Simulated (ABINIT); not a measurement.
# KI (Pm-3m): G0W0 with ABINIT, start to end

How does a plane-wave GW calculation on KI (Pm-3m) run from the first input to the gap?

Program: ABINIT 10.8.3. Level of theory: LDA and many-body steps on it, plane waves. Results are calculated unless marked as measured.

**1. The starting structure**

Symmetry: Pm-3m, No. 221, cubic system. Conventional cell: a = 4.291 Å, b = 4.291 Å, c = 4.291 Å, α = 90.00°, β = 90.00°, γ = 90.00°. Nearest to K lie 8 I at 3.72 Å. I has 8 K at 3.72 Å nearest. Farther neighbours and most contacts between anions are not listed.

The cell and positions are those that the Materials Project relaxed with its own functionals (PBE, PBE+U or r2SCAN), kept fixed. This is not the form that KI usually takes at ambient conditions. Spin-orbit coupling is left out unless a step names it.

**2. Ground state**

This step: ABINIT 10.8.3; DFT, LDA, plane waves, norm-conserving pseudopotentials.

The ground-state density comes first.

File run.abi:

```
acell 3*1.0 Angstrom
rprim 
  4.291196660000 0.000000000000 0.000000000000
  0.000000000000 4.291196660000 0.000000000000
  0.000000000000 0.000000000000 4.291196660000
ntypat 2
znucl 19 53
natom 2
typat 1 2
xred 
  0.000000000000 0.000000000000 0.000000000000
  0.500000000000 0.500000000000 0.500000000000
pp_dirpath "pseudos"
pseudos "K.upf, I.upf"
ecut 32
ngkpt 6 6 6
nshiftk 1
shiftk 0 0 0
kptopt 1
chksymbreak 0
nband 13
occopt 1
tolvrs 1e-10
nstep 60
prtwf 0
optforces 0
optstress 0
indata_prefix "in"
outdata_prefix "out"
tmpdata_prefix "tmp"
```

On the command line:

```bash
$ OMP_NUM_THREADS=1 mpirun -n 4 abinit run.abi > log
```

Numbers of over 12 decimals in the logs are rounded to 6 here.

The log of the run:

```text
.Version 10.8.3 of ABINIT. v10.8.2 released Aug 2026.

 Symmetries : space group Pm -3 m (#221); Bravais cP (primitive cubic)
================================================================================
 Values of the parameters that define the memory need of the present run
     intxc =       0    ionmov =       0      iscf =       7    lmnmax =       6
     lnmax =       6     mgfft =      45  mpssoang =       3    mqgrid =    3001
     natom =       2  nloc_mem =       1    nspden =       1   nspinor =       1
    nsppol =       1      nsym =      48    n1xccc =    2501    ntypat =       2
    occopt =       1   xclevel =       1
-    mband =          13        mffmem =           1         mkmem =           5
       mpw =        4633          nfft =       91125          nkpt =          20
================================================================================
  Rough estimation (10% accuracy) of disk space for files :
================================================================================

--------------------------------------------------------------------------------
------------- Echo of variables that govern the present computation ------------
--------------------------------------------------------------------------------
 -outvars: echo values of preprocessed input variables --------
            acell      1.8897261259E+00  1.8897261259E+00  1.8897261259E+00 Bohr

      chksymbreak           0
             ecut      3.20000000E+01 Hartree
-          fftalg         312

              ixc       -1012
              kpt      0.00000000E+00  0.00000000E+00  0.00000000E+00
                       1.66666667E-01  0.00000000E+00  0.00000000E+00
                       3.33333333E-01  0.00000000E+00  0.00000000E+00
                       5.00000000E-01  0.00000000E+00  0.00000000E+00
                       1.66666667E-01  1.66666667E-01  0.00000000E+00
                       3.33333333E-01  1.66666667E-01  0.00000000E+00
                       5.00000000E-01  1.66666667E-01  0.00000000E+00
                       3.33333333E-01  3.33333333E-01  0.00000000E+00
                       5.00000000E-01  3.33333333E-01  0.00000000E+00
   [... 9 further rows ...]
                       5.00000000E-01  5.00000000E-01  3.33333333E-01
                       5.00000000E-01  5.00000000E-01  5.00000000E-01
         kptrlatt        6    0    0      0    6    0      0    0    6
          kptrlen      4.86551186E+01
P           mkmem           5
            natom           2
            nband          13
            ngfft          45      45      45
             nkpt          20
            nstep          60
             nsym          48
           ntypat           2
              occ      2.000000  2.000000  2.000000  2.000000  2.000000  2.000000
                       2.000000  2.000000  0.000000  0.000000  0.000000  0.000000
                       0.000000
        optforces           0
        optstress           0
            prtwf           0
            rprim      4.2911966600E+00  0.0000000000E+00  0.0000000000E+00
[...]
spgroup         221

           tolvrs      1.00000000E-10

             xred      0.0000000000E+00  0.0000000000E+00  0.0000000000E+00
[...]
znucl       19.00000   53.00000

================================================================================

 chkinp: Checking input parameters for consistency.

================================================================================
== DATASET  1 ==================================================================
-   mpi_nproc: 4, omp_nthreads: 1 (-1 if OMP is not activated)

--- !DatasetInfo
iteration_state: {dtset: 1, }
dimensions: {natom: 2, nkpt: 20, mband: 13, nsppol: 1, nspinor: 1, nspden: 1, mpw: 4633, }
cutoff_energies: {ecut:  32.0, pawecutdg:  -1.0, }
electrons: {nelect:   1.60000000E+01, charge:   0.00000000E+00, occopt:   1.00000000E+00, tsmear:   1.00000000E-02, }

 Real(R)+Recip(G) space primitive vectors, cartesian coordinates (Bohr,Bohr^-1):
 R(1)=  8.1091864  0.0000000  0.0000000  G(1)=  0.1233169  0.0000000  0.0000000
 R(2)=  0.0000000  8.1091864  0.0000000  G(2)=  0.0000000  0.1233169  0.0000000
 R(3)=  0.0000000  0.0000000  8.1091864  G(3)=  0.0000000  0.0000000  0.1233169
 Unit cell volume ucvol=  5.3325122E+02 bohr^3
 Angles (23,13,12)=  9.00000000E+01  9.00000000E+01  9.00000000E+01 degrees

 getcut: wavevector=  0.0000  0.0000  0.0000  ngfft=  45  45  45
         ecut(hartree)=     32.000   => boxcut(ratio)=   2.13076

--- Pseudopotential description ------------------------------------------------
- K Generated using ONCVPSP code by D. R. Hamann
- 19.00000   9.00000  180309                  znucl, zion, pspdat
12 -1012 2 -1 2170                            pspcod,pspxc,lmax,lloc,mmax
     nproj     2     2     2
  pspatm : epsatm=    8.21740868
         --- l  ekb(1:nproj) -->
[...]
pspatm: atomic psp has been read  and splines computed

- I Generated using ONCVPSP code by D. R. Hamann
- 53.00000   7.00000  180309                  znucl, zion, pspdat
12 -1012 2 -1 1182                            pspcod,pspxc,lmax,lloc,mmax
     nproj     2     2     2
  pspatm : epsatm=   17.18700033
         --- l  ekb(1:nproj) -->
[...]
2    4.094654    0.714134
 pspatm: atomic psp has been read  and splines computed

   4.06470544E+02                                ecore*ucvol(ha*bohr**3)
--------------------------------------------------------------------------------

_setup2: Arith. and geom. avg. npw (full set) are    4611.162    4611.150

================================================================================

--- !BeginCycle
iteration_state: {dtset: 1, }
solver: {iscf: 7, nstep: 60, nline: 4, wfoptalg: 0, }
tolerances: {tolvrs: 1.00E-10, }

     iter   Etot(hartree)      deltaE(h)  residm     vres2
 ETOT  1  -43.024392474786    -4.302E+01 2.953E-02 4.489E+01
 ETOT  2  -43.040576178116    -1.618E-02 6.782E-03 2.387E+00
 ETOT  3  -43.040683399654    -1.072E-04 2.536E-03 1.878E-01
 ETOT  4  -43.040690849168    -7.450E-06 9.200E-04 1.192E-02
 ETOT  5  -43.040691505800    -6.566E-07 1.077E-03 2.637E-04
 ETOT  6  -43.040691536720    -3.092E-08 3.488E-04 3.639E-06
 ETOT  7  -43.040691536910    -1.908E-10 5.752E-04 5.497E-08
 ETOT  8  -43.040691536916    -6.082E-12 2.284E-04 2.014E-09
 ETOT  9  -43.040691536917    -9.805E-13 4.090E-04 5.708E-11

 At SCF step    9       vres2   =  5.71E-11 < tolvrs=  1.00E-10 =>converged.

--- !ResultsGS
iteration_state: {dtset: 1, }
comment   : Summary of ground state results
lattice_vectors:
- [  8.1091864,   0.0000000,   0.0000000, ]
- [  0.0000000,   8.1091864,   0.0000000, ]
- [  0.0000000,   0.0000000,   8.1091864, ]
lattice_lengths: [   8.10919,    8.10919,    8.10919, ]
lattice_angles: [ 90.000,  90.000,  90.000, ] # degrees, (23, 13, 12)
lattice_volume:   5.3325122E+02
convergence: {deltae: -9.805E-13, res2:  5.708E-11, residm:  4.090E-04, diffor:  0.000E+00, }
etotal    :  -4.30406915E+01
entropy   :   0.00000000E+00
fermie    :   4.82484516E-02
cartesian_stress_tensor: null
pressure_GPa: null
xred      :
- [  0.0000E+00,   0.0000E+00,   0.0000E+00,  K]
- [  5.0000E-01,   5.0000E-01,   5.0000E-01,  I]
cartesian_forces: null
force_length_stats: {min: null, max: null, mean: null, }

 Integrated electronic density in atomic spheres:
 ------------------------------------------------
 Atom  Sphere_radius  Integrated_density
    1        2.00000          6.90475493
    2        2.00000          2.94560272
================================================================================

 ----iterations are completed or convergence reached----

 Mean square residual over all n,k,spin=   53.228E-07; max=  40.904E-05
 reduced coordinates (array xred) for    2 atoms
       0.000000000000      0.000000000000      0.000000000000
       0.500000000000      0.500000000000      0.500000000000
 rms dE/dt=  0.0000E+00; max dE/dt=  0.0000E+00; dE/dt below (all hartree)
    1       0.000000000000      0.000000000000      0.000000000000
    2       0.000000000000      0.000000000000      0.000000000000

 cartesian coordinates (angstrom) at end:
    1      0.000000     0.000000     0.000000
    2      2.145598     2.145598     2.145598
 length scales=  1.889726125908  1.889726125908  1.889726125908 bohr
              =  1.000000000000  1.000000000000  1.000000000000 angstroms
 prteigrs : about to open file out_EIG
 Fermi (or HOMO) energy (hartree) =   0.04825   Average Vxc (hartree)=  -0.30093
 Eigenvalues (hartree) for nkpt=  20  k points:
 kpt#   1, nband= 13, wtk=  0.00463, kpt=  0.0000  0.0000  0.0000 (reduced coord)
  -1.01904   -0.41802   -0.41802   -0.41802   -0.36608    0.03471    0.03471    0.03471
   0.15790    0.21593    0.21593    0.35111    0.35111
 prteigrs : prtvol=0 or 1, do not print more k-points.

--- !EnergyTerms
iteration_state     : {dtset: 1, }
comment             : Components of total free energy in Hartree
kinetic             :  1.34097674024353E+01
hartree             :  8.49133841721117E+00
xc                  : -1.02034606461527E+01
Ewald energy        : -2.89728573910438E+01
psp_core            :  7.62249630349813E-01
local_psp           : -3.28389871926396E+01
non_local_psp       :  6.31125824292236E+00
total_energy        : -4.30406915369174E+01
total_energy_eV     : -1.17119688170519E+03
band_energy         : -5.22618761121247E+00

== END DATASET(S) ==============================================================
================================================================================

 -outvars: echo values of variables after computation  --------
           etotal     -4.3040691537E+01
            nband          13
             nkpt          20
          spgroup         221
 [... the other variables as echoed above ...]

 Calculation completed.
```

Wall time 9.8 s (4 MPI ranks of Arm Neoverse V2, shared host); peak memory 0.32 GiB; 39 s of CPU time.

Numbers from this step:

```yaml
total_energy: -1171.1969 eV
gap: 2.984 eV
k_of_the_valence_top: 0.5, 0.5, 0
k_of_the_conduction_bottom: 0, 0, 0
least_direct_gap: 3.352 eV
```

The gap is indirect, with the least direct gap 0.37 eV higher.

(Continued in part 2 of 3.)

[Paths, hosts, dates, memory and timing lines, banners, echoed tables and standing remarks are left out of the program output.]

[Logs are printed without paths, hosts, clocks, repeated set-up lines and the standing remarks that a program may print on its own settings, such as how far it seeks lower states.]

[Runs of the session that timed out or met a known fault of the program may be left out.]

[Hosts, paths, dates, database ids (printed as entryN), source tags and the programs' standing remarks are cut or masked in the printed files.]

[G0W0 gaps are taken among the corrected bands and points alone; a level outside them can change the order at an edge.]

[Where the unnamed code stands beside ABINIT at settings called matched, ABINIT's density can come from a denser mesh and the files from another edition; pairs whose starting gaps differed by over 0.03 eV were left out, so agreement reads better than it is.]
